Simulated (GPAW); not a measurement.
# A GW chain in GPAW: LiBr (Fm-3m)

How does a plane-wave GW calculation on LiBr (Fm-3m) run from the first input to the gap?

Method: PBE and many-body steps on it, plane waves, in GPAW 26.7.0.

Report form: the programs' logs are mostly left out.

## Step 1: Set-up

Symmetry: Fm-3m, No. 225, cubic system. The conventional cell has a = 5.501 Å, b = 5.501 Å, c = 5.501 Å, α = 90.00°, β = 90.00°, γ = 90.00°. Li has 6 Br at 2.75 Å nearest. Br has 6 Li at 2.75 Å nearest. Farther neighbours and most contacts between anions are not listed.

The cell and positions come from the Crystallography Open Database and are kept as given unless a step says otherwise.

## Step 2: Ground state

This step: GPAW 26.7.0; DFT, PBE, plane waves, PAW.

The ground-state density comes first.

run.py

```python
import json
import numpy as np
from gpaw.mpi import world
from ase import Atoms
from gpaw import GPAW, PW, FermiDirac

atoms = Atoms(['Li', 'Br'],
    cell=[[0.0000000000, 2.7506500000, 2.7506500000],
      [2.7506500000, 0.0000000000, 2.7506500000],
      [2.7506500000, 2.7506500000, 0.0000000000]],
    scaled_positions=[[0.0000000000, 0.0000000000, 0.0000000000],
      [0.5000000000, 0.5000000000, 0.5000000000]],
    pbc=(True, True, True))
calc = GPAW(mode=PW(600),
    xc='PBE',
    kpts={'size': (8, 8, 8), 'gamma': True},
    occupations=FermiDirac(0.001),
    nbands=-7,
    convergence={'density': 1e-6, 'bands': -3},
    maxiter=100,
    txt='gs.txt')
atoms.calc = calc
res = {'energy': atoms.get_potential_energy()}
kpts = calc.get_ibz_k_points()
res['kpts'] = kpts
res['eigenvalues'] = [calc.get_eigenvalues(kpt=k) for k in range(len(kpts))]
res['n_electrons'] = calc.get_number_of_electrons()
calc.write('gs.gpw')

if world.rank == 0:
    with open('result.json', 'w') as f:
        json.dump(res, f, default=lambda x: x.tolist())
```

Command:

```
$ mpirun -n 4 gpaw python run.py
```

It took 5.5 s on 4 MPI ranks of Arm Neoverse V1, shared host; peak memory 0.62 GiB; 22 s of CPU time.

This step gave:

```yaml
total_energy: -6.610 eV
gap: 4.936 eV
k_of_the_valence_top: 0, 0, 0
k_of_the_conduction_bottom: 0, 0, 0
least_direct_gap: 4.936 eV
```

The gap is direct, at Γ.

## Step 3: Bands along the symmetry lines

The cheap functional maps the bands first; the places of the edges decide which points the dearer methods must see.

run.py

```python
import json
import numpy as np
from gpaw.mpi import world
from gpaw import GPAW

path = [[0.000000, 0.000000, 0.000000],
    [0.062500, 0.000000, 0.062500],
    [0.125000, 0.000000, 0.125000],
    [0.187500, 0.000000, 0.187500],
    [0.250000, 0.000000, 0.250000],
    [0.312500, 0.000000, 0.312500],
    [0.375000, 0.000000, 0.375000],
    [0.437500, 0.000000, 0.437500],
    [0.500000, 0.000000, 0.500000],
    [0.515625, 0.031250, 0.515625],
    [0.531250, 0.062500, 0.531250],
    [0.546875, 0.093750, 0.546875],
    [0.562500, 0.125000, 0.562500],
    [0.578125, 0.156250, 0.578125],
    [0.593750, 0.187500, 0.593750],
    [0.609375, 0.218750, 0.609375],
    [0.625000, 0.250000, 0.625000],
    [0.375000, 0.375000, 0.750000],
    [0.328125, 0.328125, 0.656250],
    [0.281250, 0.281250, 0.562500],
    [0.234375, 0.234375, 0.468750],
    [0.187500, 0.187500, 0.375000],
    [0.140625, 0.140625, 0.281250],
    [0.093750, 0.093750, 0.187500],
    [0.046875, 0.046875, 0.093750],
    [0.000000, 0.000000, 0.000000],
    [0.062500, 0.062500, 0.062500],
    [0.125000, 0.125000, 0.125000],
    [0.187500, 0.187500, 0.187500],
    [0.250000, 0.250000, 0.250000],
    [0.312500, 0.312500, 0.312500],
    [0.375000, 0.375000, 0.375000],
    [0.437500, 0.437500, 0.437500],
    [0.500000, 0.500000, 0.500000],
    [0.500000, 0.468750, 0.531250],
    [0.500000, 0.437500, 0.562500],
    [0.500000, 0.406250, 0.593750],
    [0.500000, 0.375000, 0.625000],
    [0.500000, 0.343750, 0.656250],
    [0.500000, 0.312500, 0.687500],
    [0.500000, 0.281250, 0.718750],
    [0.500000, 0.250000, 0.750000],
    [0.500000, 0.218750, 0.718750],
    [0.500000, 0.187500, 0.687500],
    [0.500000, 0.156250, 0.656250],
    [0.500000, 0.125000, 0.625000],
    [0.500000, 0.093750, 0.593750],
    [0.500000, 0.062500, 0.562500],
    [0.500000, 0.031250, 0.531250],
    [0.500000, 0.000000, 0.500000]]
calc = GPAW('gs.gpw').fixed_density(kpts=path,
    symmetry='off',
    nbands=14,
    convergence={'bands': 10},
    txt='bands.txt')
res = {}
kpts = calc.get_ibz_k_points()
res['kpts'] = kpts
res['eigenvalues'] = [calc.get_eigenvalues(kpt=k) for k in range(len(kpts))]
res['n_electrons'] = calc.get_number_of_electrons()

if world.rank == 0:
    with open('result.json', 'w') as f:
        json.dump(res, f, default=lambda x: x.tolist())
```

Command:

```
$ mpirun -n 4 gpaw python run.py
```

Wall time 6.2 s (4 MPI ranks); peak memory 0.65 GiB.

This step gave:

* gap: 4.930 eV
* k of the valence top: 0.0938, 0.0938, 0.1875
* k of the conduction bottom: 0, 0, 0
* least direct gap: 4.936 eV

The gap is 4.930 eV, −0.006 eV from the run before at this level.

The electronic bands at the labelled points (eV, zero at the top of the highest filled band; v1 is the highest filled band, c1 the lowest empty one):

```tsv
point	v4	v3	v2	v1	c1	c2	c3	c4
Γ	-13.43	-0.01	-0.01	-0.01	4.93	10.54	10.54	10.54
halfway	-13.12	-1.59	-0.62	-0.62	7.15	8.27	8.36	11.06
X	-12.76	-2.88	-1.14	-1.14	6.23	7.13	11.62	12.45
halfway	-12.77	-2.78	-1.38	-1.07	6.41	7.56	11.30	11.60
U	-12.78	-2.49	-1.85	-0.86	6.63	8.73	10.30	10.58
jump to K	-12.78	-2.49	-1.85	-0.86	6.63	8.73	10.30	10.58
halfway	-13.11	-1.81	-0.90	-0.09	6.72	8.85	8.96	9.34
Γ	-13.43	-0.01	-0.01	-0.01	4.93	10.54	10.54	10.54
halfway	-13.20	-1.68	-0.14	-0.14	5.96	9.20	9.20	9.74
L	-12.95	-2.88	-0.26	-0.26	5.62	8.10	8.10	11.74
halfway	-12.86	-2.60	-1.34	-0.61	7.05	7.87	9.21	10.67
W	-12.77	-2.14	-2.14	-1.14	8.00	8.57	9.46	9.46
halfway	-12.77	-2.68	-1.48	-1.14	6.74	7.84	10.60	10.99
X	-12.76	-2.88	-1.14	-1.14	6.23	7.13	11.62	12.45
```

## Step 4: Empty states on the mesh, 6×6×6 mesh, 228 bands

The sums over transitions need many empty states on a uniform mesh; this step solves for them.

run.py

```python
import json
import numpy as np
from gpaw.mpi import world
from gpaw import GPAW

calc = GPAW('gs.gpw').fixed_density(kpts={'size': (6, 6, 6), 'gamma': True},
    parallel={'domain': 1, 'band': 1},
    txt='nscf.txt')
calc.diagonalize_full_hamiltonian(nbands=228)
calc.write('full.gpw', mode='all')
res = {}
kpts = calc.get_ibz_k_points()
res['kpts'] = kpts
res['eigenvalues'] = [calc.get_eigenvalues(kpt=k) for k in range(len(kpts))]
res['n_electrons'] = calc.get_number_of_electrons()

if world.rank == 0:
    with open('result.json', 'w') as f:
        json.dump(res, f, default=lambda x: x.tolist())
```

Command:

```
$ mpirun -n 4 gpaw python run.py
```

The job ended after 16 s (4 MPI ranks; peak memory 1.5 GiB).

This step gave:

```yaml
gap: 4.936 eV
k_of_the_valence_top: 0, 0, 0
k_of_the_conduction_bottom: 0, 0, 0
least_direct_gap: 4.936 eV
k_points_computed: 16
lowest_point_of_the_top_converged_band_above_the_valence_top: 168.0689 eV
```

On this mesh the gap is 4.936 eV.

## Step 5: Screening and self-energy, 6×6×6 mesh, 218 bands, screening to 175 eV

Now the one-shot GW correction: screening in the RPA, then the self-energy of the levels asked for.

This step: G0W0 on PBE, plane waves, PAW.

run.py

```python
import json
import numpy as np
from gpaw.mpi import world
from gpaw.response.g0w0 import G0W0

gw = G0W0('full.gpw',
    filename='gw',
    kpts=[0],
    bands=(2, 6),
    ecut=175,
    nbands=218,
    integrate_gamma='WS',
    ppa=True)
gw.calculate()
res = {mode: {k: v for k, v in r.items() if k != 'sigma_eskwn'}
       for mode, r in gw.all_results.items()}

if world.rank == 0:
    with open('result.json', 'w') as f:
        json.dump(res, f, default=lambda x: x.tolist())
```

Command:

```
$ mpirun -n 4 gpaw python run.py
```

It took 3.2 min on 4 MPI ranks; peak memory 1.2 GiB.

This step gave:

* G0W0 gap on the points computed: 7.165 eV
* least direct G0W0 gap on the computed points: 7.165 eV
* Z at the valence top: 0.8128
* Z at the conduction bottom: 0.8458
* starting gap on the mesh: 4.936 eV
* k of the valence top: 0, 0, 0
* k of the conduction bottom: 0, 0, 0

The gap on the mesh goes from 4.94 eV to 7.16 eV, a correction of +2.23 eV.

Limits: finite bands, cutoff and mesh; no spin-orbit coupling. v1 is the top filled band, c1 the lowest empty one. Levels before and after the correction, in eV, zero at the valence-band top of each column:

```tsv
	conduction bottom	valence top
Kohn-Sham	4.94	0.00
G0W0	7.16	0.00
```

```tsv
	level	energy (eV)
Kohn-Sham	Γ v2-v1	0.000
Kohn-Sham	Γ c1	4.936
Kohn-Sham	Γ c2	10.543
G0W0	Γ v2-v1	0.000
G0W0	Γ c1	7.165
G0W0	Γ c2	12.929
```

## Step 6: Where the time went

Times are wall times on 4 MPI ranks of Arm Neoverse V1, shared host, good to a factor of about two.

```tsv
step	time	share	memory (GiB)
ground state	5.5 s	3 %	0.62
bands along the symmetry lines	6.2 s	3 %	0.65
empty states on the mesh	16 s	7 %	1.5
screening and self-energy	3.2 min	87 %	1.2
```

## Step 7: What came out

```json
{
  "PBE gap": "4.93 eV, indirect (only 6 meV under the direct gap)",
  "G0W0 gap on the mesh": "7.16 eV",
  "GW settings": "6×6×6 mesh, 218 bands, screening to 175 eV, Godby-Needs plasmon pole",
  "known limits": "not at the basis limit; no spin-orbit coupling"
}
```

**Reading.** G0W0 moves the gap on the mesh from 4.94 eV to 7.16 eV (+2.23 eV), with Z of 0.81 and 0.85 at the edges. Only 1 of the mesh's irreducible points was corrected, so a valley elsewhere could overtake. The dearest step here is «screening and self-energy». Bands and cutoff are finite, so the gap is not at the basis limit. The miss can reach some tenths of an eV and take either sign; the mesh is an error of its own. These stock PAW sets were not made for GW; the filled d or f shell of Br lies in the frozen core, which bears on start and correction. In the G0W0 run levels were corrected at 1 k point alone, so a gap called «on the mesh» is the least over those, and an edge elsewhere would be missed. The many-body steps are scalar-relativistic: spin-orbit coupling is not in them.

[Paths, hosts, dates, memory and timing lines, banners, echoed tables and standing remarks are left out of the program output.]

[Logs are printed without paths, hosts, clocks, repeated set-up lines and the standing remarks that a program may print on its own settings, such as how far it seeks lower states.]

[Runs of the session that timed out or met a known fault of the program may be left out.]

[Hosts, paths, dates, database ids (printed as entryN), source tags and the programs' standing remarks are cut or masked in the printed files.]
